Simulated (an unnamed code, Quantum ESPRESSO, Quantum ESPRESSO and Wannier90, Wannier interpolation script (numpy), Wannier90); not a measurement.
# HgPt: intrinsic spin Hall effect

Aim: the intrinsic spin Hall conductivity of HgPt and its change with filling.

Method: PBE, plane waves, spinors with spin–orbit coupling; Wannier interpolation, in Quantum ESPRESSO and Wannier90.

This is a report of a sequence of runs, with most program output left out.

## (1) Set-up

Symmetry: P4/mmm, No. 123, tetragonal system. The conventional cell has a = 2.971 Å, b = 2.971 Å, c = 3.825 Å, α = 90.00°, β = 90.00°, γ = 90.00°. Nearest to Hg lie 8 Pt at 2.84 Å and 4 Hg at 2.97 Å. Pt has 8 Hg at 2.84 Å and 4 Pt at 2.97 Å nearest. Farther neighbours are not listed.

Structure file:

```cif
data_structure
_symmetry_space_group_name_H-M 'P 1'
_symmetry_Int_Tables_number 1
_cell_length_a 2.9710
_cell_length_b 2.9710
_cell_length_c 3.8250
_cell_angle_alpha 90.000
_cell_angle_beta 90.000
_cell_angle_gamma 90.000
_cell_volume 33.76
loop_
_atom_site_label
_atom_site_type_symbol
_atom_site_fract_x
_atom_site_fract_y
_atom_site_fract_z
_atom_site_occupancy
Hg1 Hg 0.00000 0.00000 0.00000 1
Pt2 Pt 0.50000 0.50000 0.50000 1
```

The cell is taken from the Crystallography Open Database. 

## (2) Self-consistent run

A spin Hall current needs spin–orbit coupling here, so the states are spinors from the start. The run fixes the density and the energy scale for the windows of the Wannier step.

Contents of scf.in:

```
&control
  calculation = 'scf', prefix = 'w', outdir = './tmp', pseudo_dir = './pseudo'
/
&system
  ibrav = 0, nat = 2, ntyp = 2
  ecutwfc = 71
  occupations = 'smearing', smearing = 'fd', degauss = 0.003675
  nbnd = 55
  noncolin = .true., lspinorb = .true.
/
&electrons
  conv_thr = 1e-09, mixing_beta = 0.4, mixing_mode = 'plain', electron_maxstep = 100
/
CELL_PARAMETERS angstrom
 2.97100000 0.00000000 0.00000000
 0.00000000 2.97100000 0.00000000
 0.00000000 0.00000000 3.82500000
ATOMIC_SPECIES
 Hg 1.0 Hg.upf
 Pt 1.0 Pt.upf
ATOMIC_POSITIONS crystal
 Hg 0.00000000 0.00000000 0.00000000
 Pt 0.50000000 0.50000000 0.50000000
K_POINTS automatic
 7 7 6 0 0 0
```

The run is started by

```sh
OMP_NUM_THREADS=1 mpirun -n 2 pw.x -nk 2 -in scf.in > scf.out
```

The job ended after 79 s (2 MPI ranks of Arm Neoverse V1, shared host; 2.6 min of CPU time).

Numbers from this step:

* Fermi energy: 21.67 eV

The run, held to time reversal, converged; its Fermi energy lies at 21.67 eV on this program's zero.

## (3) Reference path

A path that lies mostly off the mesh serves as the test of the interpolation.

Contents of bands.in:

```
&control
  calculation = 'bands', prefix = 'w', outdir = './tmp', pseudo_dir = './pseudo', verbosity = 'low'
/
&system
  ibrav = 0, nat = 2, ntyp = 2
  ecutwfc = 71
  occupations = 'smearing', smearing = 'fd', degauss = 0.003675
  nbnd = 55
  noncolin = .true., lspinorb = .true.
/
&electrons
  conv_thr = 1e-09, mixing_beta = 0.4, mixing_mode = 'plain', electron_maxstep = 100, diago_full_acc = .true.
/
CELL_PARAMETERS angstrom
 2.97100000 0.00000000 0.00000000
 0.00000000 2.97100000 0.00000000
 0.00000000 0.00000000 3.82500000
ATOMIC_SPECIES
 Hg 1.0 Hg.upf
 Pt 1.0 Pt.upf
ATOMIC_POSITIONS crystal
 Hg 0.00000000 0.00000000 0.00000000
 Pt 0.50000000 0.50000000 0.50000000
K_POINTS crystal_b
6
 0.00000000 0.00000000 0.00000000 10
 0.00000000 0.50000000 0.00000000 10
 0.50000000 0.50000000 0.00000000 10
 0.00000000 0.00000000 0.00000000 10
 0.00000000 0.00000000 0.50000000 10
 0.00000000 0.50000000 0.50000000 10
```

The run is started by

```sh
OMP_NUM_THREADS=1 mpirun -n 2 pw.x -nk 2 -in bands.in > bands.out
```

It took 68 s on 2 MPI ranks.

## (4) Non-self-consistent run

This interface needs every point of a uniform mesh, without symmetry, and many empty states for the outer window.

Contents of nscf.in:

```
&control
  calculation = 'nscf', prefix = 'w', outdir = './tmp', pseudo_dir = './pseudo', verbosity = 'low'
/
&system
  ibrav = 0, nat = 2, ntyp = 2
  ecutwfc = 71
  occupations = 'smearing', smearing = 'fd', degauss = 0.003675
  nbnd = 90
  noncolin = .true., lspinorb = .true.
  nosym = .true., noinv = .true.
/
&electrons
  conv_thr = 1e-09, mixing_beta = 0.4, mixing_mode = 'plain', electron_maxstep = 100, diago_full_acc = .true.
/
CELL_PARAMETERS angstrom
 2.97100000 0.00000000 0.00000000
 0.00000000 2.97100000 0.00000000
 0.00000000 0.00000000 3.82500000
ATOMIC_SPECIES
 Hg 1.0 Hg.upf
 Pt 1.0 Pt.upf
ATOMIC_POSITIONS crystal
 Hg 0.00000000 0.00000000 0.00000000
 Pt 0.50000000 0.50000000 0.50000000
K_POINTS crystal
100
 0.0000000000 0.0000000000 0.0000000000 0.01000000
 0.0000000000 0.0000000000 0.2500000000 0.01000000
 0.0000000000 0.0000000000 0.5000000000 0.01000000
 ... (the rest of the uniform mesh)
```

The run is started by

```sh
OMP_NUM_THREADS=1 mpirun -n 2 pw.x -nk 2 -in nscf.in > nscf.out
```

Elapsed: 5.3 min, on 2 MPI ranks; 11 min of CPU time.

## (5) The interface to Wannier90

Overlaps between neighbouring points give spreads and the position operator; the spin matrices serve the spin current.

Contents of pw2wan.in:

```
&inputpp
  outdir = './tmp', prefix = 'w', seedname = 'w'
  write_mmn = .true., write_amn = .true., write_spn = .true., spn_formatted = .true.
/
```

The run is started by

```sh
OMP_NUM_THREADS=1 mpirun -n 2 pw2wannier90.x -in pw2wan.in > pw2wannier90.out
```

It took 59 s on 2 MPI ranks.

## (6) Wannier90

The subspace is chosen for smoothness across the zone with the frozen states kept; with no localisation steps the functions are the projections of the trial orbitals on that subspace.

Contents of w.win:

```
num_wann = 36
num_bands = 74
exclude_bands = 1-16
dis_win_max = 59.02
dis_froz_max = 24.67
dis_num_iter = 100
dis_conv_tol = 1e-7
dis_mix_ratio = 0.8
num_iter = 0
conv_tol = 1e-6
conv_window = 4
num_print_cycles = 50
guiding_centres = true
spinors = true
spn_formatted = true
write_u_matrices = true
begin projections
f=0.000000,0.000000,0.000000:s;p;d
f=0.500000,0.500000,0.500000:s;p;d
end projections
begin unit_cell_cart
ang
 2.97100000 0.00000000 0.00000000
 0.00000000 2.97100000 0.00000000
 0.00000000 0.00000000 3.82500000
end unit_cell_cart
begin atoms_frac
Hg 0.00000000 0.00000000 0.00000000
Pt 0.50000000 0.50000000 0.50000000
end atoms_frac
mp_grid = 5 5 4
begin kpoints
 0.0000000000 0.0000000000 0.0000000000
 0.0000000000 0.0000000000 0.2500000000
 0.0000000000 0.0000000000 0.5000000000
 ... (the rest of the uniform mesh)
end kpoints
```

The run is started by

```sh
OMP_NUM_THREADS=1 mpirun -n 2 wannier90.x w > wannier90.out
```

Wannier90's subspace iteration was stopped at its cap, which is common practice; the check of the interpolation is the first test of the model.

Numbers from this step:

* gauge-invariant spread: 27.99 Å²
* diagonal spread: 0.001087 Å²
* off-diagonal spread: 20.19 Å²
* total spread: 48.19 Å²

## (7) Check of the interpolation

Before any sum the model is held against the path.

Contents of w.win:

```
(the same file with)
geninterp = true
```

The run is started by

```sh
OMP_NUM_THREADS=1 postw90.x w > geninterp.out
```

Wall time 1.2 s (1 MPI rank).

Wannier model against the run's bands. Electronic bands along the path, in eV, zero at the Fermi level; # counts the bands kept:

```
  point     #9    #10    #11    #12    #13    #14    #15    #16
      Γ  -1.64  -1.64  -1.46  -1.46  -0.65  -0.65   1.10   1.10
halfway  -2.75  -2.75  -2.04  -2.04  -1.40  -1.40   2.66   2.66
      X  -3.50  -3.50  -2.66  -2.66  -1.81  -1.81   0.71   0.71
halfway  -2.75  -2.75  -1.75  -1.75  -1.39  -1.39   0.75   0.75
      M  -1.29  -1.29  -0.66  -0.66  -0.36  -0.36  -0.15  -0.15
halfway  -2.56  -2.56  -2.33  -2.33  -1.53  -1.53   4.21   4.21
      Γ  -1.64  -1.64  -1.46  -1.46  -0.65  -0.65   1.10   1.10
halfway  -2.58  -2.58  -1.83  -1.83  -1.24  -1.24  -0.96  -0.96
      Z  -3.39  -3.39  -2.26  -2.26  -2.03  -2.03  -1.14  -1.14
halfway  -2.68  -2.68  -1.91  -1.91  -1.54  -1.54  -1.26  -1.26
      R  -1.89  -1.89  -1.63  -1.63  -1.51  -1.51  -0.90  -0.90
```

The same for DFT:

```
point     #9    #10    #11    #12    #13    #14    #15    #16
    Γ  -1.64  -1.64  -1.46  -1.46  -0.65  -0.65   1.10   1.10
    X  -3.57  -3.57  -2.66  -2.66  -1.81  -1.81   0.67   0.67
    M  -1.29  -1.29  -0.67  -0.67  -0.40  -0.40  -0.15  -0.15
    Γ  -1.64  -1.64  -1.46  -1.46  -0.65  -0.65   1.10   1.10
    Z  -3.39  -3.39  -2.26  -2.26  -2.03  -2.03  -1.14  -1.14
    R  -1.89  -1.89  -1.63  -1.63  -1.55  -1.55  -0.90  -0.90
```

This step gave:

* miss along the path near the Fermi energy, r.m.s.: 0.0202 eV
* miss along the path near the Fermi energy, largest: 0.0515 eV

## (8) Berry-phase sums

Now the model is summed over the zone. Several meshes show the convergence; the finer ones use the symmetry of the state to skip equivalent points.

A script takes Wannier90's subspace and gauge as they are, with no iterations of its own, and reads the exact spin matrices. Pairs of states closer than 0.02 eV are damped in the spin and orbital sums (the key broadening serves the optics alone). Meshes are rounded to multiples of the Wannier mesh, and the results are averaged over the point group, which imposes its zeros and equalities. The key l_leaves_out drops the listed p shells from the orbital operator. 

Contents of berry.in:

```
seed = w
model = wannier90
reduce_mesh = true
fermi_energy = 21.67270
temperature = 300
threads = 2
electrons = 22
meshes = 20 20 16  45 45 36  70 70 56
outer_window = 10.66 59.02
frozen_window = 10.66 24.67
l_leaves_out = 2 5  # p shells of the metals
broadening = 0.05
```

The run is started by

```sh
python berry.py berry.in
```

Counting electrons on the dense mesh moves the Fermi energy by -124 meV from the typed one; the mesh and smearing of the self-consistent run and the miss of the model all enter. All sums of the script use the moved value.

The model follows the run's bands within 1.5 eV of the Fermi energy to 20 meV r.m.s. and 52 meV at worst, inside the 50 and 400 meV that were set as limits.

On the meshes from coarse to fine the spin Hall component z:xy at 300 K reads 516, 517 and 494 (hbar/e) S/cm. The last step changes it by about 4 %.

T = 300 K, mesh [70, 70, 56]. Table of spin Hall conductivity by shift of the Fermi energy, zero at the neutral filling; values in (hbar/e) S/cm:

```
shift of the Fermi energy (eV)   z:xy  x:yz  y:zx
                         -1.50  -15.6  1320   778
                         -1.35    188  1683  1206
                         -1.20    433  1721  1457
                         -1.05    584  1458  1338
                         -0.95    674  1311  1241
                         -0.80    713  1148  1087
                         -0.65    651  1024   929
                         -0.50    624   936   817
                         -0.35    603   846   736
                         -0.20    567   770   676
                         -0.05    513   701   631
                          0.00    494   679   625
                          0.05    480   655   614
                          0.20    507   603   504
                          0.35    479   559   472
                          0.50    451   521   446
                          0.65    423   490   437
                          0.80    396   466   423
                          0.95    362   439   394
                          1.05    337   427   408
                          1.20    312   417   394
                          1.35    288   414   404
                          1.50    278   394   405
```

The orbital current is built from atom-centred L of d and f shells and p of p-block atoms; its size, and at times its sign, hang on that choice and on the model.

T = 300 K, mesh [70, 70, 56]. Table of orbital Hall conductivity by shift of the Fermi energy, zero at the neutral filling; values in (hbar/e) S/cm:

```
shift of the Fermi energy (eV)  z:xy  x:yz  y:zx
                         -1.50  1127  2020  1608
                         -1.40   839  1389  1690
                         -1.30   754   980  1727
                         -1.20   714   741  1613
                         -1.10   736   629  1475
                         -1.00   765   584  1331
                         -0.90   778   599  1204
                         -0.80   762   634  1102
                         -0.65   698   679  1008
                         -0.55   698   707   980
                         -0.45   701   719   962
                         -0.35   706   723   954
                         -0.25   708   724   961
                         -0.15   711   722   985
                         -0.05   718   719  1028
                          0.00   721   717  1051
                          0.05   724   714  1067
                          0.15   734   710  1044
                          0.25   740   705  1068
                          0.35   746   700  1079
                          0.45   752   696  1095
                          0.55   755   690  1098
                          0.65   758   685  1101
                          0.80   750   676  1079
                          0.90   724   670  1023
                          1.00   700   660   960
                          1.10   682   649   906
                          1.20   668   631   863
                          1.30   660   600   824
                          1.40   650   544   794
                          1.50   646   472   760
```

Lorentzian half width 0.05 eV; sound only where both levels lie in the frozen window. Table of interband conductivity by photon energy:

```
photon energy (eV)  Re xx = Re yy (S/cm)  Re zz (S/cm)
             0.000                   207           264
             0.200                   380           784
             0.400                   547          1441
             0.600                   800          2204
             0.800                  1163          1161
             1.000                  1690          1036
             1.200                  2734          1410
             1.400                  3667          2260
             1.600                  4095          2553
             1.800                  4348          2739
             2.000                  4632          3058
             2.200                  4569          3383
             2.400                  4846          4054
             2.600                  4541          4156
             2.800                  4520          4049
             3.000                  4694          4089
             3.200                  4879          4002
             3.400                  4960          3914
             3.600                  4916          3677
             3.800                  5388          3573
             4.000                  6140          3716
             4.200                  6127          4005
             4.400                  5159          4266
             4.600                  5307          4713
             4.800                  5809          4746
             5.000                  5734          4923
             5.200                  5573          5097
             5.400                  5753          5470
             5.600                  6238          5885
             5.800                  6276          6026
             6.000                  6119          5889
```

## (9) Spin Hall conductivity by postw90

postw90 gives one component by its own formula, as a check of size and sign.

Contents of w.win:

```
(the same file with)
berry = true
berry_task = shc
shc_method = qiao
berry_kmesh = 15 15 12
shc_alpha = 1
shc_beta = 2
shc_gamma = 3
kubo_adpt_smr = false
kubo_smr_fixed_en_width = 0.02
fermi_energy_min = 20.6727
fermi_energy_max = 22.6727
fermi_energy_step = 0.1
```

The run is started by

```sh
OMP_NUM_THREADS=1 mpirun -n 2 postw90.x w > shc.out
```

T = 0 K, mesh [15, 15, 12]. Spin Hall conductivity, z:xy against shift of the Fermi energy, zero at the Fermi energy typed for the model:

```
shift of the Fermi energy (eV)  spin Hall conductivity, z:xy ((hbar/e) S/cm)
                        -1.000                                           701
                        -0.900                                           584
                        -0.800                                           649
                        -0.700                                           985
                        -0.600                                           540
                        -0.500                                           473
                        -0.400                                           511
                        -0.300                                           490
                        -0.200                                           446
                        -0.100                                           386
                         0.000                                           376
                         0.100                                           406
                         0.200                                           395
                         0.300                                           342
                         0.400                                           322
                         0.500                                           270
                         0.600                                           285
                         0.700                                           257
                         0.800                                           240
                         0.900                                           225
                         1.000                                           175
```

The scan is centred on the Fermi energy typed for the model. At zero temperature and on this coarse mesh it is a rough check: at zero shift it gives 376, and the dense sum at 300 K gave 494 for this component, at a Fermi energy moved by -124 meV.

## (10) A check by hand

The volume an atom is 16.88 Å³, and its cube root, d = 2.57 Å, serves as a length scale. One conductance quantum over that length gives (e²/h)/d = 3.874×10⁻⁵ S / 2.57×10⁻⁸ cm = 1507 S/cm. The computed 494 (ħ/e) × S/cm is 0.33 of that. For a sample with a resistivity of 50 μΩ cm (σ = 2×10⁴ S/cm, a value assumed for the example) the spin Hall angle, θ = (2e/ħ) σ_s/σ, would be 2 × 494/20000 = 4.9 %; authors who leave out the factor 2 quote half of that.

## (11) Results

```json
{
  "spin Hall conductivity z:xy (spin:current,field) at 300 K": "494 (hbar/e) S/cm",
  "orbital Hall conductivity z:xy at 300 K, atom-centred L of d and f shells and p of p-block atoms": "721 (hbar/e) S/cm",
  "Wannier functions": "36, miss along the path 20 meV r.m.s. near the Fermi energy"
}
```

In words: The spin Hall conductivity z:xy is 494 (hbar/e) S/cm, a sizeable value. Within ±1.0 eV this spin Hall component is largest in size, about 713, with the Fermi energy shifted by -0.80 eV; away from zero shift the mesh wasn't checked. Only the intrinsic part is computed; wherever there are carriers, scattering adds side-jump and skew parts of either sign.

[Logs and program files are shortened in this print: banners, set-up blocks, solver, clock and traceback lines can be left out without a mark of their own.]

[Logs are printed without paths, hosts, clocks, repeated set-up lines and the standing remarks that a program may print on its own settings, such as how far it seeks lower states.]

[Hosts, paths, dates, database ids (printed as entryN), source tags and the programs' standing remarks are cut or masked in the printed files.]

[Where a cell is said to come from a database of computed structures, the database is the Materials Project.]

[Lattice constants of own cells that a recipe calls measured were typed without a cited source.]

[This study's Quantum ESPRESSO runs used version 7.5.]
